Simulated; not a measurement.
# CaO (Lime, Fm-3m) under biaxial strain in the (001) plane, part 3 of 3

Aim: how do the optical modes of CaO (Lime, Fm-3m) shift and split under this strain?

DFT PBE, scalar-relativistic, plane waves, PAW; PAW set soft_1.

So far, mean high-frequency dielectric constant: step 4 (modes at rest) 3.79; step 6 (strain 4 %) 3.77.

## 8. Modes of this member: biaxial strain of -4 % in the (001) plane

The zone-centre modes follow for biaxial strain of -4 % in the (001) plane, with the response to a field.

Contents of input.yaml:

```yaml
crystal:
  lattice:
    - [0.0, 2.318786425, 2.4764385133]
    - [2.318786425, 0.0, 2.4764385133]
    - [2.318786425, 2.318786425, 0.0]
  atoms:
    - { symbol: O, position: [0.5, 0.5, 0.5] }
    - { symbol: Ca, position: [0.0, 0.0, 0.0] }
kpoints:
  mp_grid: { grid: [8, 8, 8] }
hamiltonian:
  xc: pbe
  pseudopotentials: { kind: paw, paw: { folder: soft_1 } }
scf:
  occupations: { method: fixed }
output:
  eigenvalues: true
phonons:
  method: dfpt
  dielectric: true
  rigid_motions: translations
```

Started as:

```bash
$ dft run input.yaml --threads 4 --pin off --max-ram 10240MiB --backend cpu --events-out ev --progress --plain --runs-dir out
```

Numbers of over 12 decimals in the logs are rounded to 6 here.

Output:

```text
[...]
Crystal: 2 atoms, lattice volume = 26.630 Å³
Basis set: ecut = 420 eV, 533 PW (Γ), exchange–correlation on 48×48×48 points (8 copies of the dense FFT grid, shifted against one another)
Bands: 12, of which v1, the nominal top of the filled ones, is band 8 counted from 1 (7 counted from 0)
Symmetry: 16 space group operations
k-points: 150 of 512 (irreducible under 2 space group operations, time reversal used)
[...]
optical modes at Γ + LO–TO along q̂ = [1.0000, 0.0000, 0.0000]:
      ω (cm⁻¹)  modes    IR ((D/Å)²/amu)
[...]
optical modes at Γ + LO–TO along q̂ = [0.0000, 1.0000, 0.0000]:
      ω (cm⁻¹)  modes    IR ((D/Å)²/amu)
[...]
351.70      1            11.9886
        611.85      1            11.9886
  optical modes at Γ + LO–TO along q̂ = [0.0000, 0.0000, 1.0000]:
      ω (cm⁻¹)  modes    IR ((D/Å)²/amu)
        351.70      2            23.9772
        494.51      1            10.1884
[key lines of the parts left out:]
SCF converged after 9 iterations
Free energy (F): -2387.653093 eV
Fermi energy:    8.230474 eV
```

Elapsed: 9.1 s, on 4 threads of Arm Neoverse V1, shared host; peak memory 0.45 GiB; 34 s of CPU time.

This step gave:

* sum-rule residual before enforcement: 7.28e-5 eV/Å²
* miss of the charge sum rule: 3.42e-6 e
* highest optical mode at the zone centre (no LO-TO term): 351.7 cm⁻¹
* lowest optical zone-centre mode: 165.2 cm⁻¹
* mean high-frequency dielectric constant: 3.806
* largest Born charge (third of the trace): -2.374 e
* mean static dielectric constant: 18.94
* top of the zone-centre spectrum with the field: 611.9 cm⁻¹

Without the LO-TO term. Patterns of degenerate modes are one choice out of their space. The modes at Γ (shares of kinetic energy by element, %):

| mode | frequency (cm⁻¹) | symmetry | O % | Ca % |
| --- | --- | --- | --- | --- |
| 1 | 0.0 | acoustic | 29 | 71 |
| 2 | 0.0 | acoustic | 29 | 71 |
| 3 | 0.0 | acoustic | 29 | 71 |
| 4 | 165.2 | A2u | 71 | 29 |
| 5 | 351.7 | Eu | 71 | 29 |
| 6 | 351.7 | Eu | 71 | 29 |

Transverse modes. Infrared lines, with heights relative to the strongest:

| position (cm⁻¹) | label | relative intensity |
| --- | --- | --- |
| 165 | A2u | 42 |
| 352 | Eu | 100 |

Without the LO-TO term the lowest optical mode is real, 165 cm⁻¹, and the highest lies at 351.7 cm⁻¹.

## 9. The series together

The members are set side by side, also those not shown above.

Stress is positive in compression; energies are extrapolated to zero smearing, and E0 is that at rest; the axis is the normal of the plane; the edges not held and the atoms are relaxed in each cell. State of the crystal along the series:

| strain (%) | in-plane stress (GPa) | free strain along [001] (%) | E - E0 (meV/atom) | gap on mesh (eV) | ε∞ along the axis | ε∞ across the axis, mean | ε0 along the axis | ε0 across the axis, mean | largest Born charge in size, a third of the trace (e) | top mode with the field, highest of q along x, y and z (cm⁻¹) |
| --- | --- | --- | --- | --- | --- | --- | --- | --- | --- | --- |
| -4 | 11.87 | 2.527 | 37.73 | 3.538 | 3.756 | 3.83 | 33.64 | 11.59 | 2.374 | 611.9 |
| -3 | 8.308 | 1.846 | 20.28 | 3.568 | 3.764 | 3.818 | 25.63 | 12.51 | 2.367 | 591.8 |
| -2 | 5.17 | 1.199 | 8.609 | 3.597 | 3.772 | 3.807 | 21.31 | 13.62 | 2.361 | 572.6 |
| -1 | 2.412 | 0.5828 | 2.055 | 3.627 | 3.78 | 3.797 | 18.61 | 15.01 | 2.356 | 554.2 |
| 0 | -0.005299 | 0 | 0 | 3.658 | 3.787 | 3.787 | 16.76 | 16.76 | 2.352 | 536.7 |
| 1 | -2.114 | -0.5596 | 1.897 | 3.605 | 3.793 | 3.778 | 15.41 | 19.06 | 2.348 | 545.6 |
| 2 | -3.95 | -1.089 | 7.306 | 3.556 | 3.798 | 3.77 | 14.38 | 22.18 | 2.345 | 554 |
| 3 | -5.541 | -1.592 | 15.8 | 3.509 | 3.803 | 3.763 | 13.57 | 26.63 | 2.342 | 561.9 |
| 4 | -6.914 | -2.069 | 26.94 | 3.465 | 3.806 | 3.756 | 12.91 | 33.5 | 2.34 | 569.2 |

Without the LO-TO term; optical modes are counted from below at rest and tracked from member to member by their patterns, and modes that stay within 0.3 cm⁻¹ of each other stand once; labels, where given, are those at rest; the edges not held and the atoms are relaxed in each cell. Optical modes along the series:

| strain (%) | optical mode 1 T1u, doublet (cm⁻¹) | optical mode 2 T1u, singlet (cm⁻¹) |
| --- | --- | --- |
| -4 | 351.7 | 165.2 |
| -3 | 326.9 | 194.1 |
| -2 | 302.6 | 217.6 |
| -1 | 278.7 | 237.7 |
| 0 | 255.1 | 255.1 |
| 1 | 231.5 | 270.7 |
| 2 | 207.9 | 284.7 |
| 3 | 183.8 | 297.4 |
| 4 | 158.8 | 309.1 |

Value and slope at zero strain of a cubic (a lower polynomial where under five rows exist) through the rows within 2 % of rest. Slopes at rest:

| mode | frequency (cm⁻¹) | shift per percent of strain (cm⁻¹) | shift per GPa of compressive stress (cm⁻¹) |
| --- | --- | --- | --- |
| optical mode 1 T1u, doublet | 255.1 | -23.57 | 10.44 |
| optical mode 2 T1u, singlet | 255.1 | 16.44 | -7.28 |

## 10. What came out

| Item | Value |
| --- | --- |
| members | 9 |
| highest optical mode at the zone centre (no LO-TO term), at rest | 255.1 cm⁻¹ |
| biaxial modulus in the (001) plane | 226 GPa |
| optical mode 1 T1u, doublet, shift per percent | -23.57 cm⁻¹ |
| optical mode 2 T1u, singlet, shift per percent | 16.44 cm⁻¹ |

**Reading.** The stress changes by 2.26 GPa for each percent, a biaxial modulus of 226 GPa in the (001) plane. For each percent the free edge responds with -0.57 %. The strain lowers the symmetry: the level at 255.1 cm⁻¹ splits, into 351.7 and 165.2 cm⁻¹ at -4 %. The fastest shift in the table of slopes is -23.6 cm⁻¹ for each percent (optical mode 1 T1u, doublet), or 10.4 cm⁻¹ for each GPa of compressive stress. For small strain, the measured shift of a line that Raman or infrared light can see, divided by its slope, estimates the stress, if the state of stress is of this kind. For infrared-active modes these slopes hold for the transverse lines; longitudinal ones carry the field and shift otherwise. These are harmonic frequencies at zero temperature: anharmonic shifts, linewidths and thermal expansion are left out. Only the zone centre was solved, so an instability at another wavevector cannot show here.

[Logs are printed without paths, hosts, clocks, repeated set-up lines and the standing remarks that a program may print on its own settings, such as how far it seeks lower states.]

[Hosts, paths, dates, database ids (printed as entryN), source tags and the programs' standing remarks are cut or masked in the printed files.]
